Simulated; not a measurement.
Computed results, one entry a study.

## ScCd (Pm-3m): phonons and vibrational spectra

Symmetry: Pm-3m, No. 221, cubic system. Conventional cell: a = 3.485 Å, b = 3.485 Å, c = 3.485 Å, α = 90.00°, β = 90.00°, γ = 90.00°. Nearest to Sc lie 8 Cd at 3.02 Å. Cd has 8 Sc at 3.02 Å nearest. Farther neighbours are not listed.

```
Sc Cd
1.0
     3.48538    0.00000    0.00000
     0.00000    3.48538    0.00000
     0.00000    0.00000    3.48538
Sc Cd
1 1
Cartesian
  1.7427 1.7427 1.7427
  0.0000 0.0000 0.0000
```

| Quantity | Value |
| --- | --- |
| method | DFT PBEsol, scalar-relativistic, plane waves, PAW; PAW set soft_1 |
| program | unnamed code |
| settings of one run | cutoff 420 eV, 12×12×12 k-mesh, 4×4×4 q-mesh, Methfessel-Paxton occupations, smearing width 0.2 eV, PAW set soft 1 |
| cost | 2 runs, 6.5 min in all on 4 threads of Arm Neoverse V1, shared host (the runs of this entry) |
| notes | With no gap, or one that is small against the smearing, the frequencies hang on the k mesh and the smearing, most of all near Kohn anomalies. The phonon runs are without spin polarisation, although the cell has an odd electron count. The PAW files were made for PBE and serve the other functionals too. These are harmonic frequencies at zero temperature: anharmonic shifts, linewidths and thermal expansion are left out. |
| space group (within 0.01 Å) | Pm-3m |
| volume per atom | 21.2 Å³ |
| electronic character | no gap on this mesh |
| highest optical mode at the zone centre (no LO-TO term) | 176 cm⁻¹ |
| lowest optical zone-centre mode | 176 cm⁻¹ |
| lowest mode on the q mesh (acoustic modes at Γ apart) | 31.0 cm⁻¹ |
| highest frequency on the path or at a solved wavevector | 220 cm⁻¹ |
| zero-point energy per atom | 24.2 meV |
| heat capacity at 300 K | 24.0 J/(mol atoms K) |
| vibrational entropy at 300 K | 40.3 J/(mol atoms K) |
| Debye temperature (second moment) | 265 K |
| imaginary modes on the 4×4×4 q mesh | none |

The structure is a minimum as far as tested: no mode is imaginary at the 10 irreducible wavevectors of the 4×4×4 mesh, and the softest away from the acoustic zeros lies at 31 cm⁻¹. The optical modes at Γ form one degenerate level at 176 cm⁻¹.

[Logs are printed without paths, hosts, clocks, repeated set-up lines and the standing remarks that a program may print on its own settings, such as how far it seeks lower states.]

[Hosts, paths, dates, database ids (printed as entryN), source tags and the programs' standing remarks are cut or masked in the printed files.]
